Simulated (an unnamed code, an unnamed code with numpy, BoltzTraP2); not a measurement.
# AlP: deformation potentials from strained cells, part 2 of 2

Wanted: volume and shear deformation potentials of AlP, with elastic constants from the same runs. The cell was relaxed beforehand at this level; its volume lies 2.1 % under that of the starting entry.

unnamed code; DFT LDA, scalar-relativistic, plane waves, PAW.

So far. Step 5 (Strained cell: uniform, -0.5 %): The pressure is 1.42 GPa.

## 8. Strained cell: along z, +0.5 % (continued)

From the run's Fermi level; bands 1 to 8 are filled. Levels at the listed points:

```
    k1      k2       k3  band 6 (eV)  band 7 (eV)  band 8 (eV)  band 9 (eV)  band 10 (eV)  band 11 (eV)
   0.5     0.5        0       -3.118       -3.032       -1.777       0.8998         2.338         2.969
     0     0.5        0       -3.118       -3.032       -1.777       0.8998         2.338         2.969
   0.5       0        0       -3.118       -3.032       -1.777       0.8998         2.338         2.969
   0.5     0.5  -0.3699       -2.802       -2.345       -2.291         1.01         1.319         2.613
     0     0.5  -0.3699       -2.802       -2.345       -2.291         1.01         1.319         2.613
   0.5       0  -0.3699       -2.802       -2.345       -2.291         1.01         1.319         2.613
0.3333  0.3333        0       -3.585       -3.585       -3.433        1.119         5.141         5.141
     0       0        0       -1.063      -0.8998      -0.8998        1.458         2.262         3.277
```

## 9. Strained cell: along z, -0.5 %

The same strain reversed: the difference of the two runs gives the linear term.

The cell differs from the one that the last finished run ended in (c 6.330 → 6.267 Å).

Input file input.yaml:

```yaml
crystal:
  lattice:
    - [3.8347485795, -2.865e-07, 0.0]
    - [-1.9173740416, 3.3209898302, 0.0]
    - [0.0, 0.0, 6.2671400069]
  atoms:
    - { symbol: Al, position: [0.3333333333, 0.6666666667, 0.0001397083] }
    - { symbol: Al, position: [0.6666666667, 0.3333333333, 0.5001397083] }
    - { symbol: P, position: [0.3333333333, 0.6666666667, 0.3748602917] }
    - { symbol: P, position: [0.6666666667, 0.3333333333, 0.8748602917] }
kpoints:
  mp_grid: { grid: [6, 6, 4] }
hamiltonian:
  xc: lda
scf:
  occupations: { method: gaussian, width: 0.01 }
  n_extra_bands: 8
output:
  forces: true
  stress: true
  eigenvalues: true
  eigenstates:
    kpoints:
      - [0.5, 0.5, 0.0]
      - [0.0, 0.5, 0.0]
      - [0.5, 0.0, 0.0]
      - [0.5, 0.5, -0.369872802]
      - [0.0, 0.5, -0.369872802]
      - [0.5, 0.0, -0.369872802]
      - [0.333333333, 0.333333333, 0.0]
      - [0.0, 0.0, 0.0]
  write_potential: true
  volumetric_format: npy
relax:
  adjacent_minimum: "off"
  f_tol: 0.002
  max_steps: 30
```

Started as:

```console
$ dft run input.yaml --threads 2 --pin off --max-ram 5120MiB --backend cpu --events-out ev --progress --plain --runs-dir out
```

Numbers of over 12 decimals in the logs are rounded to 6 here.

The program printed:

```text
[...]
Crystal: 4 atoms, lattice volume = 79.813 Å³
Basis set: ecut = 420 eV, 1545 PW (Γ)
Bands: 16, of which v1, the nominal top of the filled ones, is band 8 counted from 1 (7 counted from 0)
Symmetry: 12 space group operations
[...]
k-points: 21 of 144 (time reversal used)
[...]
--- Relaxed structure (3 steps of the walk, 3 accepted, 0 SCFs on fresh bases) ---
  F+E_penalty+E_count = -2480.06000167 eV   max|allowed force component| = 1.393e-4 eV/Å
  atoms:
    - { symbol: Al, position: [0.333333, 0.666667, -0.000274041] }
    - { symbol: Al, position: [0.666667, 0.333333, 0.499726] }
    - { symbol: P, position: [0.333333, 0.666667, 0.375274] }
    - { symbol: P, position: [0.666667, 0.333333, 0.875274] }
[key lines of the parts left out:]
SCF converged after 6 iterations
Free energy (F): -2480.060002 eV
Fermi energy:    6.034336 eV
P = ⅓ Tr σ = 0.4874 GPa (4.874 kbar)
```

Wall time 3.9 s (2 threads of Intel Xeon Platinum 8375C at 2.90GHz (Ice Lake), shared host); peak memory 0.4 GiB; 7.4 s of CPU time.

From the run's Fermi level; bands 1 to 8 are filled. Levels at the listed points:

```
    k1      k2       k3  band 6 (eV)  band 7 (eV)  band 8 (eV)  band 9 (eV)  band 10 (eV)  band 11 (eV)
   0.5     0.5        0       -3.141       -3.007       -1.749        0.883         2.412         3.068
     0     0.5        0       -3.141       -3.007       -1.749        0.883         2.412         3.068
   0.5       0        0       -3.141       -3.007       -1.749        0.883         2.412         3.068
   0.5     0.5  -0.3699       -2.815       -2.285       -2.276        1.084         1.332         2.669
     0     0.5  -0.3699       -2.815       -2.285       -2.276        1.084         1.332         2.669
   0.5       0  -0.3699       -2.815       -2.285       -2.276        1.084         1.332         2.669
0.3333  0.3333        0       -3.572       -3.572       -3.395        1.164         5.171         5.302
     0       0        0      -0.9654      -0.8829      -0.8829        1.429         2.434         3.279
```

## 10. Deformation potentials

Levels of different cells share no zero. Differences between bands need none; single edges are taken against the potential at the nuclei.

This step: DFT LDA, scalar-relativistic, plane waves, PAW (unnamed code with numpy post-processing).

This step gave:

```
conduction volume potential             : 2.005 eV, from the electrostatic potential at the nuclei
valence volume potential                : 1.044 eV, from the electrostatic potential at the nuclei
longitudinal constants                  : 157.8, 157.8, 178.1 GPa, along x, y and z of the run's Cartesian frame, ions relaxed
modulus for uniform scaling (Voigt)     : 90.2 GPa
bulk modulus                            : 90.2 GPa
volume deformation potential of the gap : 0.96 eV, dE_gap/dlnV
pressure coefficient of the gap         : -10.4 meV/GPa
```

Central differences at +-0.005; hydro per unit volume strain; mean over a degenerate set; potential at the nuclei: smooth potential under a Gaussian of 0.2 Å, mean over atoms; neither reference gives absolute potentials. Deformation, by row:

```csv
strain,band,point,kx (Å⁻¹),ky (Å⁻¹),kz (Å⁻¹),"dE/d(strain), from the electrostatic potential at the nuclei (eV)",the same from the deepest semicore band (eV),lowest branch less the mean (eV),highest branch less the mean (eV)
hydro,conduction,M,-0.819,0.473,0,2.005,-,-,-
hydro,conduction,"(0,-0.5,0.37)",-0.819,0.473,-0.369,0.814,-,-,-
hydro,conduction,K,-1.092,0,0,3.71,-,-,-
hydro,valence,Γ,0,0,0,1.044,-,0,0
xx,conduction,M,-0.819,0.473,0,3.179,-,-,-
xx,conduction,M,0,-0.946,0,-7.736,-,-,-
xx,conduction,"(0,-0.5,0.37)",-0.819,0.473,-0.369,3.53,-,-,-
xx,conduction,"(0,-0.5,0.37)",0,-0.946,-0.369,-0.087,-,-,-
xx,conduction,K,-1.092,0,0,5.211,-,-,-
xx,valence,Γ,0,0,0,-0.224,-,-3.078,3.078
zz,conduction,M,-0.819,0.473,0,6.914,-,-,-
zz,conduction,"(0,-0.5,0.37)",-0.819,0.473,-0.369,-2.196,-,-,-
zz,conduction,K,-1.092,0,0,0.745,-,-,-
zz,valence,Γ,0,0,0,3.551,-,0,0
```

One per cent more volume, by uniform scaling, moves the gap of 1.79 eV by +10 meV.

## 11. Results

```yaml
conduction_volume_potential: 2.005 eV, from the electrostatic potential at the nuclei
valence_volume_potential: 1.044 eV, from the electrostatic potential at the nuclei
longitudinal_constants: 157.8, 157.8, 178.1 GPa, along x, y and z of the run's Cartesian frame, ions relaxed
modulus_for_uniform_scaling_voigt: 90.2 GPa
bulk_modulus: 90.2 GPa
volume_deformation_potential_of_the_gap: 0.96 eV, dE_gap/dlnV
pressure_coefficient_of_the_gap: -10.4 meV/GPa
```

In words: The gap changes by 0.96 eV per unit of uniform volume strain, and by -10 meV per GPa of hydrostatic pressure. Uniform shrinking of the cell narrows the gap. Differences between bands need no reference. Shifts of a single edge depend on the reference, and the one used here is not absolute.

[Launcher and loader lines and one remark on files are left out of these logs.]

[Logs are printed without paths, hosts, clocks, repeated set-up lines and the standing remarks that a program may print on its own settings, such as how far it seeks lower states.]

[Hosts, paths, dates, database ids (printed as entryN), source tags and the programs' standing remarks are cut or masked in the printed files.]
